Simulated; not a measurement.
## H_i (bond centre, by O) in SnO2 (P4_2/mnm), charge +1

Wanted: the geometry of H_i (bond centre, by O) at charge +1 in SnO2 (P4_2/mnm), and the states that it brings. We take a cell of 72 host atoms with 1 H put in.

Program: an electronic-structure code. Level of theory: plane-wave PAW DFT, r2SCAN; relaxation and single points of a defect supercell at fixed charge in a uniform background. Results are calculated unless marked as measured.

### Step 1. Starting point

The cell holds 73 atoms: 24 Sn, 48 O and 1 H. Cell: a = 9.516 Å, b = 9.516 Å, c = 9.602 Å, α = 90.0°, β = 90.0°, γ = 90.0°. It derives from SnO2 (space group P4_2/mnm). Nearest the centre at fractional (0.326, 0.674, 0.500): H73 at 0.00 Å, O28 at 1.03 Å, Sn25 at 1.03 Å, O29 at 2.31 Å, O35 at 2.31 Å, O36 at 2.31 Å, O30 at 2.31 Å, Sn62 at 2.83 Å. The cell carries charge +1.

Known beforehand: the electronic dielectric constant, (4.60, 4.60, 4.91), and the static one, (13.48, 13.48, 10.42), from a response run on this crystal (DFPT, PBEsol) at that run's own cell.

The cell's shortest repeat is 9.5 Å.

### Step 2. Geometry, r2SCAN

Random displacements of about 0.05 Å break the site symmetry at the start, so that the relaxation can reach a distorted minimum if there is one. Forces are taken at one point at (¼, ¼, ¼). The cell holds 1 electron fewer than the neutral one, with a uniform background that keeps it neutral on the whole.

The input, qp1.relax/input.yaml:

```yaml
crystal:
  lattice:
    - [9.51550307, 0.0, 0.0]
    - [0.0, 9.51550307, 0.0]
    - [0.0, 0.0, 9.60204439]
  atoms:
    - { symbol: Sn, position: [0.25, 0.25, 0.16666667] }
    - { symbol: Sn, position: [0.0, 0.0, 0.0] }
    - { symbol: O, position: [0.09702862, 0.40297138, 0.16666667] }
    - { symbol: O, position: [0.40297138, 0.09702862, 0.16666667] }
    - { symbol: O, position: [0.15297138, 0.15297138, 0.0] }
    - { symbol: O, position: [0.34702862, 0.34702862, 0.0] }
    - { symbol: Sn, position: [0.25, 0.25, 0.5] }
    - { symbol: Sn, position: [0.0, 0.0, 0.33333333] }
    - { symbol: O, position: [0.09702862, 0.40297138, 0.5] }
    - { symbol: O, position: [0.40297138, 0.09702862, 0.5] }
    - { symbol: O, position: [0.15297138, 0.15297138, 0.33333333] }
    - { symbol: O, position: [0.34702862, 0.34702862, 0.33333333] }
    - { symbol: Sn, position: [0.25, 0.25, 0.83333333] }
    - { symbol: Sn, position: [0.0, 0.0, 0.66666667] }
    - { symbol: O, position: [0.09702862, 0.40297138, 0.83333333] }
    - { symbol: O, position: [0.40297138, 0.09702862, 0.83333333] }
    - { symbol: O, position: [0.15297138, 0.15297138, 0.66666667] }
    - { symbol: O, position: [0.34702862, 0.34702862, 0.66666667] }
    - { symbol: Sn, position: [0.25, 0.75, 0.16666667] }
    - { symbol: Sn, position: [0.0, 0.5, 0.0] }
    - { symbol: O, position: [0.09702862, 0.90297138, 0.16666667] }
    - { symbol: O, position: [0.40297138, 0.59702862, 0.16666667] }
    - { symbol: O, position: [0.15297138, 0.65297138, 0.0] }
    - { symbol: O, position: [0.34702862, 0.84702862, 0.0] }
    - { symbol: Sn, position: [0.25, 0.75, 0.5] }
    - { symbol: Sn, position: [0.0, 0.5, 0.33333333] }
    - { symbol: O, position: [0.09702862, 0.90297138, 0.5] }
    - { symbol: O, position: [0.40297138, 0.59702862, 0.5] }
    - { symbol: O, position: [0.15297138, 0.65297138, 0.33333333] }
    - { symbol: O, position: [0.34702862, 0.84702862, 0.33333333] }
    - { symbol: Sn, position: [0.25, 0.75, 0.83333333] }
    - { symbol: Sn, position: [0.0, 0.5, 0.66666667] }
    - { symbol: O, position: [0.09702862, 0.90297138, 0.83333333] }
    - { symbol: O, position: [0.40297138, 0.59702862, 0.83333333] }
    - { symbol: O, position: [0.15297138, 0.65297138, 0.66666667] }
    - { symbol: O, position: [0.34702862, 0.84702862, 0.66666667] }
    - { symbol: Sn, position: [0.75, 0.25, 0.16666667] }
    - { symbol: Sn, position: [0.5, 0.0, 0.0] }
    - { symbol: O, position: [0.59702862, 0.40297138, 0.16666667] }
    - { symbol: O, position: [0.90297138, 0.09702862, 0.16666667] }
    - { symbol: O, position: [0.65297138, 0.15297138, 0.0] }
    - { symbol: O, position: [0.84702862, 0.34702862, 0.0] }
    - { symbol: Sn, position: [0.75, 0.25, 0.5] }
    - { symbol: Sn, position: [0.5, 0.0, 0.33333333] }
    - { symbol: O, position: [0.59702862, 0.40297138, 0.5] }
    - { symbol: O, position: [0.90297138, 0.09702862, 0.5] }
    - { symbol: O, position: [0.65297138, 0.15297138, 0.33333333] }
    - { symbol: O, position: [0.84702862, 0.34702862, 0.33333333] }
    - { symbol: Sn, position: [0.75, 0.25, 0.83333333] }
    - { symbol: Sn, position: [0.5, 0.0, 0.66666667] }
    - { symbol: O, position: [0.59702862, 0.40297138, 0.83333333] }
    - { symbol: O, position: [0.90297138, 0.09702862, 0.83333333] }
    - { symbol: O, position: [0.65297138, 0.15297138, 0.66666667] }
    - { symbol: O, position: [0.84702862, 0.34702862, 0.66666667] }
    - { symbol: Sn, position: [0.75, 0.75, 0.16666667] }
    - { symbol: Sn, position: [0.5, 0.5, 0.0] }
    - { symbol: O, position: [0.59702862, 0.90297138, 0.16666667] }
    - { symbol: O, position: [0.90297138, 0.59702862, 0.16666667] }
    - { symbol: O, position: [0.65297138, 0.65297138, 0.0] }
    - { symbol: O, position: [0.84702862, 0.84702862, 0.0] }
    - { symbol: Sn, position: [0.75, 0.75, 0.5] }
    - { symbol: Sn, position: [0.5, 0.5, 0.33333333] }
    - { symbol: O, position: [0.59702862, 0.90297138, 0.5] }
    - { symbol: O, position: [0.90297138, 0.59702862, 0.5] }
    - { symbol: O, position: [0.65297138, 0.65297138, 0.33333333] }
    - { symbol: O, position: [0.84702862, 0.84702862, 0.33333333] }
    - { symbol: Sn, position: [0.75, 0.75, 0.83333333] }
    - { symbol: Sn, position: [0.5, 0.5, 0.66666667] }
    - { symbol: O, position: [0.59702862, 0.90297138, 0.83333333] }
    - { symbol: O, position: [0.90297138, 0.59702862, 0.83333333] }
    - { symbol: O, position: [0.65297138, 0.65297138, 0.66666667] }
    - { symbol: O, position: [0.84702862, 0.84702862, 0.66666667] }
    - { symbol: H, position: [0.326493, 0.673507, 0.5] }
  host:
    repeats: [2, 2, 3]
    atoms:
      - { symbol: Sn, position: [0.5, 0.5, 0.5] }
      - { symbol: Sn, position: [0.0, 0.0, 0.0] }
      - { symbol: O, position: [0.19405723, 0.80594277, 0.5] }
      - { symbol: O, position: [0.80594277, 0.19405723, 0.5] }
      - { symbol: O, position: [0.30594277, 0.30594277, 0.0] }
      - { symbol: O, position: [0.69405723, 0.69405723, 0.0] }
total_charge: 1
basis:
  ecutwfc: 500
  xc_grid: 2
hamiltonian:
  xc: r2scan
  pseudopotentials: { kind: paw, paw: { folder: soft_1 } }
kpoints:
  mp_grid: { grid: [1, 1, 1], shift: [0.25, 0.25, 0.25] }
scf:
  occupations: { method: fixed }
  max_iter: 60
output:
  forces: true
  charged_corrections:
    epsilon: [4.6, 4.6, 4.91]
    static_epsilon: [13.48, 13.48, 10.42]
    defect_position: [0.326493, 0.673507, 0.5]
relax:
  f_tol: 0.02
  max_steps: 80
  random_displacement: { amplitude: 0.05, seed: 5344 }
checkpoint:
  write: "../qp1.relax.run"
  compress: false
  write_wavefunctions: true
  write_every: 100000
```

Run with:

```sh
> dft run input.yaml --threads 8 --pin off --max-ram 15073MiB --backend cpu --events-out ev --progress --plain --runs-dir out
```

Numbers of over 12 decimals in the logs are rounded to 6 here.

The log of the run:

```text
[... repeated set-up lines and file paths are left out, and long positions are rounded to six places ...]
Engine: dft, aarch64-unknown-linux-gnu
Pseudopotentials: kind: paw
Pseudopotential: Sn, paw, valence charge 14, recommended cutoff 500 eV (meta_gga), soft_1/Sn.paw
Pseudopotential: O, paw, valence charge 6, recommended cutoff 500 eV (meta_gga), soft_1/O.paw
Pseudopotential: H, paw, valence charge 1, recommended cutoff 500 eV (meta_gga), soft_1/H.paw
Functional definition: r2SCAN
  parameter k0 = 0.174
  parameter k1 = 0.065
  parameter a1 = 4.9479
  exchange = r2scan_x(k0 = k0, k1 = k1, a1 = a1)
  correlation = r2scan_c
Crystal: 73 atoms, lattice volume = 869.415 Å³
Basis set: ecut = 500 eV, 22119 PW (Γ), exchange–correlation on 144×144×144 points (8 copies of the dense FFT grid, shifted against one another)
Bands: 385, of which v1, the nominal top of the filled ones, is band 312 counted from 1 (311 counted from 0)
Symmetry: 1 space group operations
k-points: 1
Non-local potential: Sn, projectors of the file, l = 0: 2, l = 1: 2, l = 2: 2, l = 3: 1
Non-local potential: O, projectors of the file, l = 0: 2, l = 1: 2, l = 2: 1
Non-local potential: H, projectors of the file, l = 0: 2, l = 1: 1
PAW form: soft (Blöchl's): semilocal exchange-correlation on the pseudo side does not see the compensation charge
PAW frozen core: Sn, regenerated for the run's functional (the file was generated under x = pbe(κ = 0.804, μ = 0.219515), c = pbe(β = 0.066725))
PAW frozen core: O, regenerated for the run's functional (the file was generated under x = pbe(κ = 0.804, μ = 0.219515), c = pbe(β = 0.066725))
PAW one-centre angular grid: Sn, 590 points (default); XC on 160 Gauss nodes
PAW one-centre angular grid: O, 302 points (default); XC on 160 Gauss nodes
PAW one-centre angular grid: H, 302 points (default); XC on 160 Gauss nodes
Initial density: superposition of atomic densities (chi_scale 0.1, normalization cell, long waves kept (reshape's long-wave potential 0.07 eV rms))
Initial wavefunctions: pseudopotential atomic-orbital guess
Functional: x = r2scan, c = r2scan; τ floored in thin density (d = 2e-4 eV/Å³)
SCF iter   1: F=—  HF=-172249.063128 eV  |F-HF|=—  |Δ(HF+E_count)|=         —  Δρ=8.73e-2  dr2=5.31e1  dr2_τ=6.45e0  ethr=3.10e-3  ⟨swp⟩=4.0  Hψ=1313  notcnv=0  defer=71
preconditioner: auto → Resta (q_TF=auto, 2.582 Å⁻¹)  ε∞=3.2  [insulator: Δε(μ)=2.931 eV  Ē_g=21.221 eV  n_scr=250 (ndim 8)  ℏωp=31.5 eV  f_vac=0.000  ε∞_Penn≈3.2]
SCF iter   2: F=—  HF=-172242.870287 eV  |F-HF|=—  |Δ(HF+E_count)|=    6.19e0  Δρ=4.22e-2  dr2=8.40e0  dr2_τ=8.64e-1  ethr=3.10e-3  ⟨swp⟩=2.0  Hψ=611  notcnv=0  defer=69
SCF iter   3: F=—  HF=-172244.336033 eV  |F-HF|=—  |Δ(HF+E_count)|=    1.47e0  Δρ=1.41e-2  dr2=1.39e0  dr2_τ=1.05e-1  ethr=1.35e-3  ⟨swp⟩=2.0  Hψ=462  notcnv=0  defer=71
SCF iter   4: F=—  HF=-172244.422660 eV  |F-HF|=—  |Δ(HF+E_count)|=   8.66e-2  Δρ=3.11e-3  dr2=4.59e-2  dr2_τ=7.36e-3  ethr=2.22e-4  ⟨swp⟩=3.0  Hψ=510  notcnv=0  defer=71
SCF iter   5: F=—  HF=-172244.439600 eV  |F-HF|=—  |Δ(HF+E_count)|=   1.69e-2  Δρ=1.08e-3  dr2=6.70e-3  dr2_τ=9.77e-4  ethr=7.36e-6  ⟨swp⟩=3.0  Hψ=776  notcnv=0  defer=71
SCF iter   6: F=—  HF=-172244.441154 eV  |F-HF|=—  |Δ(HF+E_count)|=   1.55e-3  Δρ=4.03e-4  dr2=9.55e-4  dr2_τ=1.16e-4  ethr=1.07e-6  ⟨swp⟩=3.0  Hψ=876  notcnv=0  defer=71
SCF iter   7: F=—  HF=-172244.441344 eV  |F-HF|=—  |Δ(HF+E_count)|=   1.89e-4  Δρ=1.04e-4  dr2=7.08e-5  dr2_τ=7.12e-6  ethr=1.53e-7  ⟨swp⟩=2.0  Hψ=628  notcnv=0  defer=71
SCF iter   8: F=—  HF=-172244.441353 eV  |F-HF|=—  |Δ(HF+E_count)|=   9.03e-6  Δρ=4.01e-5  dr2=1.09e-5  dr2_τ=1.54e-6  ethr=1.60e-9  ⟨swp⟩=6.0  Hψ=1403  notcnv=0
SCF iter   9: F=-172244.441352 eV  HF=-172244.441352 eV  |F-HF|=1.08e-7  |Δ(HF+E_count)|=   4.72e-7  Δρ=8.82e-6  dr2=5.26e-7  dr2_τ=4.51e-8  ethr=1.60e-9  ⟨swp⟩=5.0  Hψ=1240  notcnv=0
SCF 1 converged in 9 iterations: F = -172244.441352 eV  dr2 = 5.26e-7
  greatest PAW one-centre occupation: 0.995 electrons in one spin orbital (limit 2), on the Sn atom at site 42 (counted from 0), in its partial waves of l = 2
relax step   1: F+E_penalty+E_count = -172244.44135229 eV  Δ(F+E_penalty+E_count) = +0.000e0 eV  max|allowed force component| = 2.763e1 eV/Å  Δτ_max = 0.0000 Å  (9 SCF iters, dr2 threshold 1.00e-5 eV, accepted)
[... the SCF cycles and remarks between the steps are left out from here to the last step ...]
relax step   2: F+E_penalty+E_count = -172252.79087136 eV  Δ(F+E_penalty+E_count) = -8.350e0 eV  max|allowed force component| = 8.971e0 eV/Å  Δτ_max = 0.1810 Å  (7 SCF iters, dr2 threshold 1.00e-4 eV, accepted)
relax step   3: F+E_penalty+E_count = -172255.01977443 eV  Δ(F+E_penalty+E_count) = -2.229e0 eV  max|allowed force component| = 2.849e0 eV/Å  Δτ_max = 0.1487 Å  (6 SCF iters, dr2 threshold 1.00e-4 eV, accepted)
relax step   4: F+E_penalty+E_count = -172255.55714369 eV  Δ(F+E_penalty+E_count) = -5.374e-1 eV  max|allowed force component| = 7.972e-1 eV/Å  Δτ_max = 0.1431 Å  (6 SCF iters, dr2 threshold 1.00e-4 eV, accepted)
relax step   5: F+E_penalty+E_count = -172255.78373789 eV  Δ(F+E_penalty+E_count) = -2.266e-1 eV  max|allowed force component| = 1.487e0 eV/Å  Δτ_max = 0.2000 Å  (5 SCF iters, dr2 threshold 4.98e-5 eV, accepted)
relax step   6: F+E_penalty+E_count = -172256.16593053 eV  Δ(F+E_penalty+E_count) = -3.822e-1 eV  max|allowed force component| = 1.643e0 eV/Å  Δτ_max = 0.1949 Å  (5 SCF iters, dr2 threshold 1.00e-4 eV, accepted)
relax step   7: F+E_penalty+E_count = -172256.62476992 eV  Δ(F+E_penalty+E_count) = -4.588e-1 eV  max|allowed force component| = 1.676e0 eV/Å  Δτ_max = 0.1949 Å  (5 SCF iters, dr2 threshold 1.00e-4 eV, accepted)
relax step   8: F+E_penalty+E_count = -172257.20379848 eV  Δ(F+E_penalty+E_count) = -5.790e-1 eV  max|allowed force component| = 1.252e0 eV/Å  Δτ_max = 0.1951 Å  (6 SCF iters, dr2 threshold 1.00e-4 eV, accepted)
relax step   9: F+E_penalty+E_count = -172257.38509235 eV  Δ(F+E_penalty+E_count) = -1.813e-1 eV  max|allowed force component| = 2.634e0 eV/Å  Δτ_max = 0.1948 Å  (6 SCF iters, dr2 threshold 1.00e-4 eV, accepted)
relax step  10: F+E_penalty+E_count = -172257.60327250 eV  Δ(F+E_penalty+E_count) = -2.182e-1 eV  max|allowed force component| = 4.967e-1 eV/Å  Δτ_max = 0.1941 Å  (6 SCF iters, dr2 threshold 1.00e-4 eV, accepted)
relax step  11: F+E_penalty+E_count = -172257.64521714 eV  Δ(F+E_penalty+E_count) = -4.194e-2 eV  max|allowed force component| = 1.693e-1 eV/Å  Δτ_max = 0.0559 Å  (6 SCF iters, dr2 threshold 1.54e-5 eV, accepted)
relax step  12: F+E_penalty+E_count = -172257.64598535 eV  Δ(F+E_penalty+E_count) = -7.682e-4 eV  max|allowed force component| = 2.164e-1 eV/Å  Δτ_max = 0.0346 Å  (6 SCF iters, dr2 threshold 1.79e-6 eV, accepted)
relax step  13: F+E_penalty+E_count = -172257.64846749 eV  Δ(F+E_penalty+E_count) = -2.482e-3 eV  max|allowed force component| = 1.398e-2 eV/Å  Δτ_max = 0.0180 Å  (5 SCF iters, dr2 threshold 5.44e-6 eV, accepted)
iter 1 solved again at ethr=8.58e-11 eV; its pass at ethr=3.10e-3 eV (dr2=5.35e-7 eV) is discarded
SCF iter   1: F=—  HF=-172257.648467 eV  |F-HF|=—  |Δ(HF+E_count)|=         —  Δρ=9.96e-6  dr2=5.35e-7  dr2_τ=5.93e-8  ethr=8.58e-11  ⟨swp⟩=1.0  Hψ=957  notcnv=0  defer=69
SCF iter   2: F=—  HF=-172257.648467 eV  |F-HF|=—  |Δ(HF+E_count)|=   1.76e-7  Δρ=5.71e-6  dr2=1.90e-7  dr2_τ=1.58e-8  ethr=8.57e-11  ⟨swp⟩=2.0  Hψ=455  notcnv=0  defer=69
SCF iter   3: F=-172257.648468 eV  HF=-172257.648468 eV  |F-HF|=3.67e-8  |Δ(HF+E_count)|=   1.54e-7  Δρ=3.11e-6  dr2=6.76e-8  dr2_τ=8.81e-9  ethr=1.60e-11  ⟨swp⟩=5.0  Hψ=1171  notcnv=0
SCF 14 converged in 3 iterations: F = -172257.648468 eV  dr2 = 6.76e-8
relax step  14: F+E_penalty+E_count = -172257.64846757 eV  Δ(F+E_penalty+E_count) = -7.515e-8 eV  max|allowed force component| = 1.389e-2 eV/Å  Δτ_max = 0.0000 Å  (3 SCF iters, accepted)
NSCF: frozen V_eff on 1 k-points
the band table was solved once a step of the walk had ended and its energy, with any forces and stress, was formed, with the checks that follow a solve (1649 applications of the Hamiltonian). They found nothing against the state; [...]
iter 1 solved again at ethr=1.09e-11 eV; its pass at ethr=3.10e-3 eV (dr2=6.80e-8 eV) is discarded
SCF iter   1: F=—  HF=-172257.648468 eV  |F-HF|=—  |Δ(HF+E_count)|=         —  Δρ=3.11e-6  dr2=6.76e-8  dr2_τ=8.80e-9  ethr=1.09e-11  ⟨swp⟩=1.0  Hψ=1069  notcnv=0
SCF iter   2: F=-172257.648468 eV  HF=-172257.648468 eV  |F-HF|=2.21e-9  |Δ(HF+E_count)|=   5.47e-9  Δρ=1.05e-6  dr2=8.44e-9  dr2_τ=1.98e-9  ethr=1.08e-11  ⟨swp⟩=4.0  Hψ=997  notcnv=0
SCF 15 converged in 2 iterations: F = -172257.648468 eV  dr2 = 8.44e-9
NSCF: frozen V_eff on 1 k-points
the band table was solved once a step of the walk had ended and its energy, with any forces and stress, was formed, with the checks that follow a solve (1220 applications of the Hamiltonian). They found nothing against the state; [...]
SCF converged after 2 iterations
Free energy (F): -172257.648468 eV
Harris-Foulkes:  -172257.648468 eV  (|F-HF|=2.21e-9)
Internal energy: -172257.648468 eV  (E = F + TS)
E sigma→0 (E₀):  -172257.648468 eV
Fermi energy:    8.784757 eV
--- Per-component energies (eV) ---
  E_band       = -1929.436009
  E_kinetic    = 12257.868073
  E_local      = -38216.654022  (includes V_loc(G=0)·N_el)
  E_nonlocal   = 5973.020154
  E_hartree    = 17441.923957
  E_xc         = -6154.315335
  E_vxc        = -6909.771247  (∫ρ·V_xc dr)
  E_paw        = -113522.867891  (= ΣΔE_a)
  E_vpaw       = -10350.903709  (= ΣTr[D̂ρ^β])
  E_aug_tail   = 0.014828  (compensation charges beyond the density's cutoff)
  E_vtau       = 433.141215  (kinetic-family band-sum trace: ∫τ·v_τ [+ j·A + Jᵃ·Aᵃ] dr)
  E_ewald      = -50052.752767
  E_core_change = 16.114535  (= ΣΔE_core)
  E_smearing   = -0.000000  (= −TS)
  E_closure    = 0.000000  (closes the sum)
  E_deformation_potential = 17.693932  (in the stress; not in F)
  Σ components = -172257.648468   (vs F -172257.648468, Δ=0.00e0)
--- Forces (eV/Å), atoms counted from 1 ---
  atom   1  Sn    -0.00020172     0.00148025     0.00286132
  atom   2  Sn     0.00603343    -0.00627403     0.00036976
  [... 22 atoms left out ...]
  atom  25  Sn     0.00610555    -0.00973953     0.00141663
  [... 1 atom left out ...]
  atom  27  O      0.00217247    -0.00569602    -0.00044886
  atom  28  O      0.00513618     0.01383975     0.00152908
  atom  29  O      0.00155308     0.00314922    -0.00034889
  atom  30  O      0.00309302    -0.00136542    -0.00211291
  [... 4 atoms left out ...]
  atom  35  O      0.00185306     0.00243660     0.00003883
  atom  36  O      0.00316565    -0.00133119     0.00210903
  [... 25 atoms left out ...]
  atom  62  Sn     0.00020604     0.00532994     0.00567123
  [... 5 atoms left out ...]
  atom  68  Sn     0.00155031     0.00861197    -0.00491524
  [... 4 atoms left out ...]
  atom  73  H     -0.00374430    -0.01268506    -0.00027865
  max |Σ_I F_I| component: 2.42e-3 eV/Å
--- Charged-cell corrections in eV (Makov–Payne, q = +1.000 e, ε = [13.480, 13.480, 10.420]) ---
  F (periodic)     = -172257.648468  (uncorrected; the corrections below are reported, never added to it)
  E_corr1          = +0.171879  (monopole, q²α_M/2ε̄L, of the cell on which ε is isotropic)
  F Makov-Payne    = -172257.476588  (F + E_corr1; no measured alignment; for a localised charge, not one spread in a band: unchecked)
  no potential alignment in this run, which stands beside a crystal: run the host's input off dft write-host-input, and read the two finished runs by dft place-levels (neither reads a slab, a wire or a sheet, whose cell leaves a vacuum)
--- Band table (eV) ---
  k-point 0: bands = ["-13.0531", "-12.7427", "-12.6230", "-12.6022", [... 377 left out ...] "20.9102", "20.9384", "20.9670", "21.0163"]
--- Relaxed structure (14 steps of the walk, 14 accepted, 0 SCFs on fresh bases) ---
  F+E_penalty+E_count = -172257.64846757 eV   max|allowed force component| = 1.389e-2 eV/Å
  atoms:
    - { symbol: Sn, position: [0.247835, 0.250498, 0.166582] }
    - { symbol: Sn, position: [9.425238113763387e-6, -0.002279, 0.000271] }
    [... 22 atoms left out ...]
    - { symbol: Sn, position: [0.232600, 0.757448, 0.500266] }
    [... 1 atom left out ...]
    - { symbol: O, position: [0.086711, 0.906814, 0.500271] }
    - { symbol: O, position: [0.415605, 0.618716, 0.500270] }
    - { symbol: O, position: [0.152411, 0.649662, 0.335068] }
    - { symbol: O, position: [0.340818, 0.847496, 0.336056] }
    [... 4 atoms left out ...]
    - { symbol: O, position: [0.152435, 0.649659, 0.665488] }
    - { symbol: O, position: [0.340802, 0.847532, 0.664456] }
    [... 25 atoms left out ...]
    - { symbol: Sn, position: [0.504417, 0.493507, 0.327703] }
    [... 5 atoms left out ...]
    - { symbol: Sn, position: [0.504434, 0.493529, 0.672821] }
    [... 4 atoms left out ...]
    - { symbol: H, position: [0.480352, 0.699529, 0.500196] }
```

Run time: 5.8 min. Hardware: 8 threads of Arm Neoverse N1, shared host; peak memory 2.8 GiB.

Relaxation path:

| step | energy less that of the first step (eV) | largest force component (eV/Å) |
| --- | --- | --- |
| 1 | 0.0000 | 27.6273 |
| 2 | -8.3495 | 8.9706 |
| 3 | -10.5784 | 2.8488 |
| 4 | -11.1158 | 0.7972 |
| 5 | -11.3424 | 1.4874 |
| 6 | -11.7246 | 1.6431 |
| 7 | -12.1834 | 1.6761 |
| 8 | -12.7624 | 1.2521 |
| 9 | -12.9437 | 2.6341 |
| 10 | -13.1619 | 0.4967 |
| 11 | -13.2039 | 0.1693 |
| 12 | -13.2046 | 0.2164 |
| 13 | -13.2071 | 0.0140 |
| 14 | -13.2071 | 0.0139 |

The atoms that moved most (Å, from the sites as typed, ahead of the random displacement, the mean shift of all atoms taken out):

| atom | dx | dy | dz | length |
| --- | --- | --- | --- | --- |
| H73 | 1.467 | 0.246 | -0.001 | 1.487 |
| O28 | 0.123 | 0.205 | 0.000 | 0.239 |
| Sn25 | -0.163 | 0.070 | 0.000 | 0.177 |
| O63 | -0.095 | -0.115 | 0.000 | 0.149 |
| O27 | -0.096 | 0.035 | 0.000 | 0.102 |
| Sn62 | 0.045 | -0.063 | -0.057 | 0.096 |
| Sn68 | 0.045 | -0.063 | 0.057 | 0.096 |
| O36 | -0.057 | 0.004 | -0.024 | 0.062 |

The largest force component ends at 0.0139 eV/Å, within the tolerance of 0.02 eV/Å. The energy fell by 13.21 eV, counted from the randomly displaced start.

Neighbours of H73 at the end:

| atom | distance (Å) |
| --- | --- |
| O28 | 0.985 |
| O63 | 2.085 |
| O65 | 2.322 |
| O71 | 2.324 |
| Sn25 | 2.421 |
| O30 | 2.496 |
| O36 | 2.497 |
| Sn62 | 2.577 |
| Sn68 | 2.577 |

(Continued in part 2 of 2.)

[Logs are printed without paths, hosts, clocks, repeated set-up lines and the standing remarks that a program may print on its own settings, such as how far it seeks lower states.]

[Hosts, paths, dates, database ids (printed as entryN), source tags and the programs' standing remarks are cut or masked in the printed files.]

[A defect's name tells the site on which it was built; relaxed atoms can leave that site.]

[For some hosts the program warned that the k-mesh of the response run may be too coarse for force constants and the static dielectric constant; such warnings are not shown here.]
